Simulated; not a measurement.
# I_i (8-fold void) in NaI (Fm-3m), charge +1, part 2 of 2

How does the lattice of NaI (Fm-3m) respond to I_i (8-fold void) at charge +1, and which states lie at the filling edge? The model is a cell of 54 host atoms with 1 I put in.

Plane-wave PAW DFT, PBEsol; relaxation and single points of a defect supercell at fixed charge in a uniform background.

So far: Set-up; Relaxation, PBEsol.

## 2. Relaxation, PBEsol (continued)

Level of this step: plane-wave PAW DFT, PBEsol; relaxation of all atoms of a defect supercell at fixed charge in a uniform background; PAW set soft_1.

Step by step:

```
step  energy less that of the first step (eV)  largest force component (eV/Å)
   1                                   0.0000                          2.2115
   2                                  -2.2705                          1.1332
   3                                  -3.5954                          0.4599
   4                                  -4.1068                          0.1756
   5                                  -4.2459                          0.1254
   6                                  -4.2933                          0.1487
   7                                  -4.3364                          0.1591
   8                                  -4.4002                          0.1163
   9                                  -4.4626                          0.1242
  10                                  -4.5000                          0.0430
  11                                  -4.5066                          0.0289
  12                                  -4.5096                          0.0061
  13                                  -4.5101                          0.0058
  14                                  -4.5102                          0.0057
```

The atoms that moved most (Å, from the sites as typed, ahead of the random displacement, the mean shift of all atoms taken out):

```csv
atom,dx,dy,dz,length
Na41,-0.600,-0.603,-0.600,1.041
I55,-0.522,-0.520,-0.518,0.900
I40,-0.273,-0.264,0.482,0.614
I24,0.480,-0.260,-0.269,0.609
I54,-0.262,0.481,-0.264,0.608
Na13,0.065,0.276,0.066,0.291
Na9,0.062,0.061,0.274,0.287
Na25,0.273,0.060,0.060,0.286
```

The largest force component ends at 0.0057 eV/Å, within the tolerance of 0.02 eV/Å. The energy fell by 4.51 eV, counted from the randomly displaced start.

Neighbours of I55 at the end:

```csv
atom,distance (Å)
Na41,2.913
I54,3.222
I24,3.224
I40,3.225
Na47,3.331
Na5,3.334
Na37,3.336
I42,3.812
```

## 3. Levels and charges at this geometry

The relaxed structure is kept and the sampling changed to a 2×2×2 shifted mesh. This run also reports how far each state near the gap is spread, and the spin density at the nuclei.

The sampling is now a 2×2×2 shifted mesh.

File qp1_M2.point/input.yaml:

```yaml
crystal:
  checkpoint: "../qp1_M2.relax.run"
  host: checkpoint
total_charge: 1
basis:
  ecutwfc: 420
  xc_grid: 2
hamiltonian:
  xc: pbesol
  pseudopotentials: { kind: paw, paw: { folder: soft_1 }, xc_functional: pbe }
kpoints:
  mp_grid: { grid: [2, 2, 2], shift: [0.5, 0.5, 0.5] }
magnetization:
  spin_polarized: true
  initial_magnetization: 2
  spin_locking: { lock_magnetization: hard }
scf:
  occupations: { method: fermi_dirac, width: 0.01 }
  max_iter: 80
output:
  forces: true
  eigenvalues: true
  charged_corrections:
    epsilon: 3.48
    static_epsilon: 7.34
    defect_position: [0.75, 0.083333, 0.75]
  eigenstates: { localisation: true }
  populations: true
  efg: {}
checkpoint:
  read: "../qp1_M2.relax.run"
  write: "../qp1_M2.point.run"
  compress: false
  write_wavefunctions: false
  write_every: 100000
```

Run with:

```console
> dft run input.yaml --threads 4 --pin off --max-ram 15073MiB --backend cpu --events-out ev --progress --plain --runs-dir out
```

Numbers of over 12 decimals in the logs are rounded to 6 here.

Log:

```text
[...]
crystal.checkpoint: the structure is that of <dir>, a `relax` run, at its step 14: its result, under pbesol at a charge of 1 e; 55 atoms read, 0 with a starting moment; crystal.structure_sha256 for this input is
I: output.efg is read without spin–orbit coupling, which moves field gradients at and beside such atoms by some per cent and up to a factor of two; PAW files take it under magnetization.noncollinear and magnetization.spin_orbit
[...]
Crystal: 55 atoms, lattice volume = 1771.634 Å³
Basis set: ecut = 420 eV, 34621 PW (Γ), exchange–correlation on 192×192×192 points (8 copies of the dense FFT grid, shifted against one another)
Bands: 432, of which v1, the nominal top of the filled ones, is band 359 counted from 1 (358 counted from 0)
Symmetry: 1 space group operations
[...]
k-points: 4 of 8 (time reversal used)
[...]
Stability of the state it starts from, as read at its close in the collinear treatment: not read negative (Ritz values of 1 − χ₀K, real part plus size of imaginary part, from 1.1 to 1.4, by its mixing steps under no symmetry); [...]
Starting moments: Σ|m| = 2 μB on 55 of 55 sites; this step starts from the density that it was given
[...]
iter 1 solved again at ethr=1.20e-6 eV; its pass at ethr=3.10e-3 eV (dr2=8.64e-3 eV) is discarded
[...]
SCF iter   9: F=-248025.494477 eV  HF=-248025.494477 eV  |F-HF|=0.00e0  |Δ(HF+E_count)|=  2.91e-10  Δρ=2.91e-8 (↑2.08e-8 ↓2.91e-8)  dr2=9.60e-11  dr2_m=1.59e-12  M=2.000 μB ∫|m|=2.081 μB  ethr=1.00e-12  ⟨swp⟩=1.0  Hψ=7064  notcnv=0
SCF 1 converged in 9 iterations: F = -248025.494477 eV  dr2 = 9.60e-11
[...]
SCF converged after 9 iterations
[...]
an eigenvalue changed by more than its tolerance at an iteration that met the thresholds in force, so the SCF went on 2 times: the last check was not made
the last check of whether an eigenvalue changes by more than its tolerance under the output density was not made (no_room)
Magnetization: 2.0000 μB (360.0000 up, 358.0000 down)
Absolute magnetization: 2.0450 μB (∫|ρ↑−ρ↓|, with the PAW one-centre terms)
[...]
Per-site moments (μB) at R_I (Å): [(0.000137639, 1.302856), (0.054988, 1.319752), (0.000654805, 1.274743), [... 52 left out ...]
Free energy (F): -248025.494477 eV
[...]
Internal energy: -248025.494477 eV  (E = F + TS)
E sigma→0 (E₀):  -248025.494477 eV
Fermi energy:    4.250655 (↑ 5.805839, ↓ 3.910482) eV
[...]
--- Forces (eV/Å), atoms counted from 1 ---
  atom   1  Na    -0.00043064     0.00253717    -0.00070417
  atom   2  I     -0.02051428     0.03303810    -0.02041976
  [... 2 atoms left out ...]
  atom   5  Na     0.00188353    -0.00332035    -0.00013359
  [... 10 atoms left out ...]
  atom  16  I     -0.00891560     0.00196572     0.00175046
  [... 7 atoms left out ...]
  atom  24  I     -0.02916799     0.02419944     0.02840951
  [... 12 atoms left out ...]
  atom  37  Na    -0.00022110    -0.00307839     0.00314202
  [... 2 atoms left out ...]
  atom  40  I      0.03145920     0.02766916    -0.03231706
  atom  41  Na    -0.00055448     0.00075184    -0.00145549
  atom  42  I     -0.00802650    -0.00602737    -0.00900825
  [... 4 atoms left out ...]
  atom  47  Na    -0.00203266     0.00070423    -0.00017259
  [... 6 atoms left out ...]
  atom  54  I      0.02666264    -0.02294959     0.02741011
  atom  55  I      0.00850973     0.00196464     0.01301712
  max |Σ_I F_I| component: 6.04e-6 eV/Å
--- PAW observables at the nuclei: V_zz in 10²¹ V/m², potentials from the cell's mean, atoms counted from 1 ---
  [... 8 lines on atoms farther from the defect left out ...]
  atom   5  Na V_zz =    -0.191262   η = 0.4225   by run symmetry: allowed
            electrostatic potential = -976.408896 V   contact ρ = 5895.021890 e/Å³   contact ρ_s (e/Å³): all electrons +0.007989, valence +0.007521
  [... 20 lines on atoms farther from the defect left out ...]
  atom  16  I  V_zz =    +1.170817   η = 0.2993   by run symmetry: allowed
[...]
atom  24  I  V_zz =   +37.211362   η = 0.1418   by run symmetry: allowed
[...]
atom  37  Na V_zz =    -0.189879   η = 0.4410   by run symmetry: allowed
[...]
atom  40  I  V_zz =   +37.253431   η = 0.1420   by run symmetry: allowed
[...]
atom  41  Na V_zz =    +0.274441   η = 0.0286   by run symmetry: allowed
[...]
atom  42  I  V_zz =    -4.153528   η = 0.0171   by run symmetry: allowed
[...]
atom  47  Na V_zz =    -0.196699   η = 0.3938   by run symmetry: allowed
[...]
atom  54  I  V_zz =   +37.396006   η = 0.1407   by run symmetry: allowed
[...]
atom  55  I  V_zz =   -46.719681   η = 0.0019   by run symmetry: allowed
[...]
--- Charged-cell corrections in eV (Makov–Payne, q = +1.000 e, ε = 3.480 of the electrons, 7.340 with the ions) ---
[...]
E_corr1          = +0.493845  (monopole, q²α_M/2εL)
  F Makov-Payne    = n/a  (the rows are of the electrons' constant alone; dft place-levels tells what screens the charge)
[...]
--- Band table (eV; the first three rows and the last of 8) ---
[...]
[... further k-points left out ...]
--- Löwdin populations: 55 sites ---
  site symbol       q [e]    m [muB]
     0     Na      8.3867     0.0001
     1      I     17.5265     0.0663
  [... 2 atoms left out ...]
     4     Na      8.3752    -0.0006
  [... 10 atoms left out ...]
    15      I     17.5593     0.0007
  [... 7 atoms left out ...]
    23      I     17.3364     0.3545
  [... 12 atoms left out ...]
    36     Na      8.3752    -0.0006
  [... 2 atoms left out ...]
    39      I     17.3362     0.3551
    40     Na      8.3886    -0.0020
    41      I     17.5625     0.0030
  [... 4 atoms left out ...]
    46     Na      8.3752    -0.0005
  [... 6 atoms left out ...]
    53      I     17.3350     0.3563
    54      I     17.0598     0.6952
  spilling = 0.001692 (of n_electrons = 718.000000)
```

It took 11 min on 4 threads of Arm Neoverse V2, shared host; peak memory 13 GiB.

Under PBEsol at a 2×2×2 shifted mesh the largest force component on this structure is 0.03 eV/Å.

States next to the filling edge at the first k-point, on the run's own zero (eigenstates.tsv). The participation number counts the atoms that a state is spread over, of 55; bands count from 0.

```csv
spin,band,energy (eV),occupation,participation,largest share on,share
down,352,3.370,1.00,21.5,I48,0.10
down,353,3.370,1.00,21.5,I38,0.09
down,354,3.418,1.00,10.0,I44,0.16
down,355,3.449,1.00,8.3,I42,0.27
down,356,3.478,1.00,29.8,I42,0.05
down,357,3.479,1.00,29.7,I42,0.05
down,358,4.467,0.00,4.6,I55,0.31
down,359,4.473,0.00,4.6,I55,0.31
down,360,7.436,0.00,51.9,Na5,0.03
down,361,8.373,0.00,43.3,Na41,0.05
down,362,8.461,0.00,38.3,Na5,0.05
up,354,3.349,1.00,15.9,I44,0.14
up,355,3.394,1.00,8.6,I42,0.27
up,356,3.463,1.00,27.7,I42,0.06
up,357,3.463,1.00,27.6,I42,0.06
up,358,4.030,1.00,5.2,I55,0.27
up,359,4.037,1.00,5.2,I40,0.30
up,360,7.428,0.00,51.9,Na5,0.03
up,361,8.366,0.00,43.2,Na41,0.05
up,362,8.440,0.00,36.0,Na47,0.08
up,363,8.441,0.00,36.0,Na37,0.08
up,364,8.490,0.00,46.1,Na33,0.04
```

Under PBEsol at the first k-point of a 2×2×2 shifted mesh, the highest filled state is spin up, spread over 5 of 55 atoms, and the lowest empty one, 0.43 eV above it, is spin down, spread over 5 of 55 atoms.

Valence electrons by atom (Löwdin), nearest atoms first, with the excess over far atoms of the same element, which can also hold differences between inequivalent host sites (the log counts sites from 0):

| atom | distance from the centre (Å) | electrons | excess |
| --- | --- | --- | --- |
| I55 | 0.89 | 17.060 | -0.489 |
| Na37 | 2.90 | 8.375 | -0.013 |
| Na5 | 2.90 | 8.375 | -0.013 |
| Na47 | 2.90 | 8.375 | -0.013 |
| I42 | 2.92 | 17.563 | 0.014 |
| I54 | 3.35 | 17.335 | -0.214 |
| I24 | 3.36 | 17.336 | -0.212 |
| I40 | 3.36 | 17.336 | -0.213 |

The largest moments in the atoms' spheres: I55 0.48, I54 0.26, I40 0.26, I24 0.26, I2 0.05, I44 0.05 μB.

Contact couplings A = (2/3) μ0 ge μB gN μN ρs / (2S h), for each element's most abundant magnetic isotope:

```csv
atom,isotope,distance from the centre (Å),contact spin density (e/Å³),A (MHz)
I24,127I,3.36,1.09,72.8
I40,127I,3.36,1.09,72.6
I54,127I,3.35,1.08,72.3
I55,127I,0.89,-0.483,-32.2
I2,127I,6.98,0.281,18.7
I44,127I,6.97,0.275,18.3
I12,127I,6.97,0.272,18.1
I42,127I,2.92,-0.0443,-3.0
Na41,23Na,3.80,-0.0200,-1.8
Na25,23Na,5.53,0.0162,1.4
```

From the caveats of place-levels on the PBEsol run of this state at a 2×2×2 shifted mesh, each cut to its opening words:

- charge +1 (2 μB): its displacements don't fall off away from the defect: farther atoms stand 0.087 Å off the host's places

## 4. Outcome

```
charge                                                                 : +1
total moment                                                           : 2.00 μB, locked in the input
energy over the lowest state of this charge, uncorrected               : 1.16 eV
energy gained in the first finished relaxation of this state as set up : 4.51 eV, from the start as set up
largest displacement from the places given at the start                : 1.04 Å
neighbours of I55                                                      : Na 2.91, I 3.22, I 3.22, I 3.23, Na 3.33, Na 3.33, Na 3.34 Å
correction by place-levels, image charge and alignment (PBEsol)        : 0.45 eV
highest filled state at the first k-point                              : spin up, spread over 5 of 55 atoms
lowest empty state at the first k-point                                : 0.43 eV above it, spin down, spread over 5 of 55 atoms
largest moment in an atom's sphere                                     : 0.48 μB on I55
largest contact hyperfine coupling                                     : 73 MHz (127I, I24)
```

**Reading.** At charge +1 the cell relaxes by 4.51 eV from its start (a figure that depends in part on that start) in its first finished relaxation; after the last one (PBEsol) atoms stand up to 1.04 Å from the places given at the start; at the first k-point the highest filled state is spread over 5 of 55 atoms and the lowest empty one lies 0.43 eV above it. place-levels (PBEsol) holds charge +1 at 0 μB (lowest) and 2 μB (1.13 eV over the lowest), and puts (+1/0) at 1.56 eV above the valence top, with a gap of 3.59 eV. Another run of this charge, with another spin or start, lies 1.16 eV lower under PBEsol at a 2×2×2 shifted mesh, so this is not the ground state. The energy fell by 4.510 eV from the randomly displaced start; against the sites as typed, Na41 ends farthest off, by 1.04 Å, once the mean shift is taken out. I55 ends 0.89 Å from where it was put, so the defect's name tells the start alone. Keep in mind: PBEsol makes the gap too small and tends to spread out bound carriers; spin–orbit coupling, which can matter with heavy atoms, is left out.

[Logs are printed without paths, hosts, clocks, repeated set-up lines and the standing remarks that a program may print on its own settings, such as how far it seeks lower states.]

[Hosts, paths, dates, database ids (printed as entryN), source tags and the programs' standing remarks are cut or masked in the printed files.]

[A defect's name tells the site on which it was built; relaxed atoms can leave that site.]

[For some hosts the program warned that the k-mesh of the response run may be too coarse for force constants and the static dielectric constant; such warnings are not shown here.]
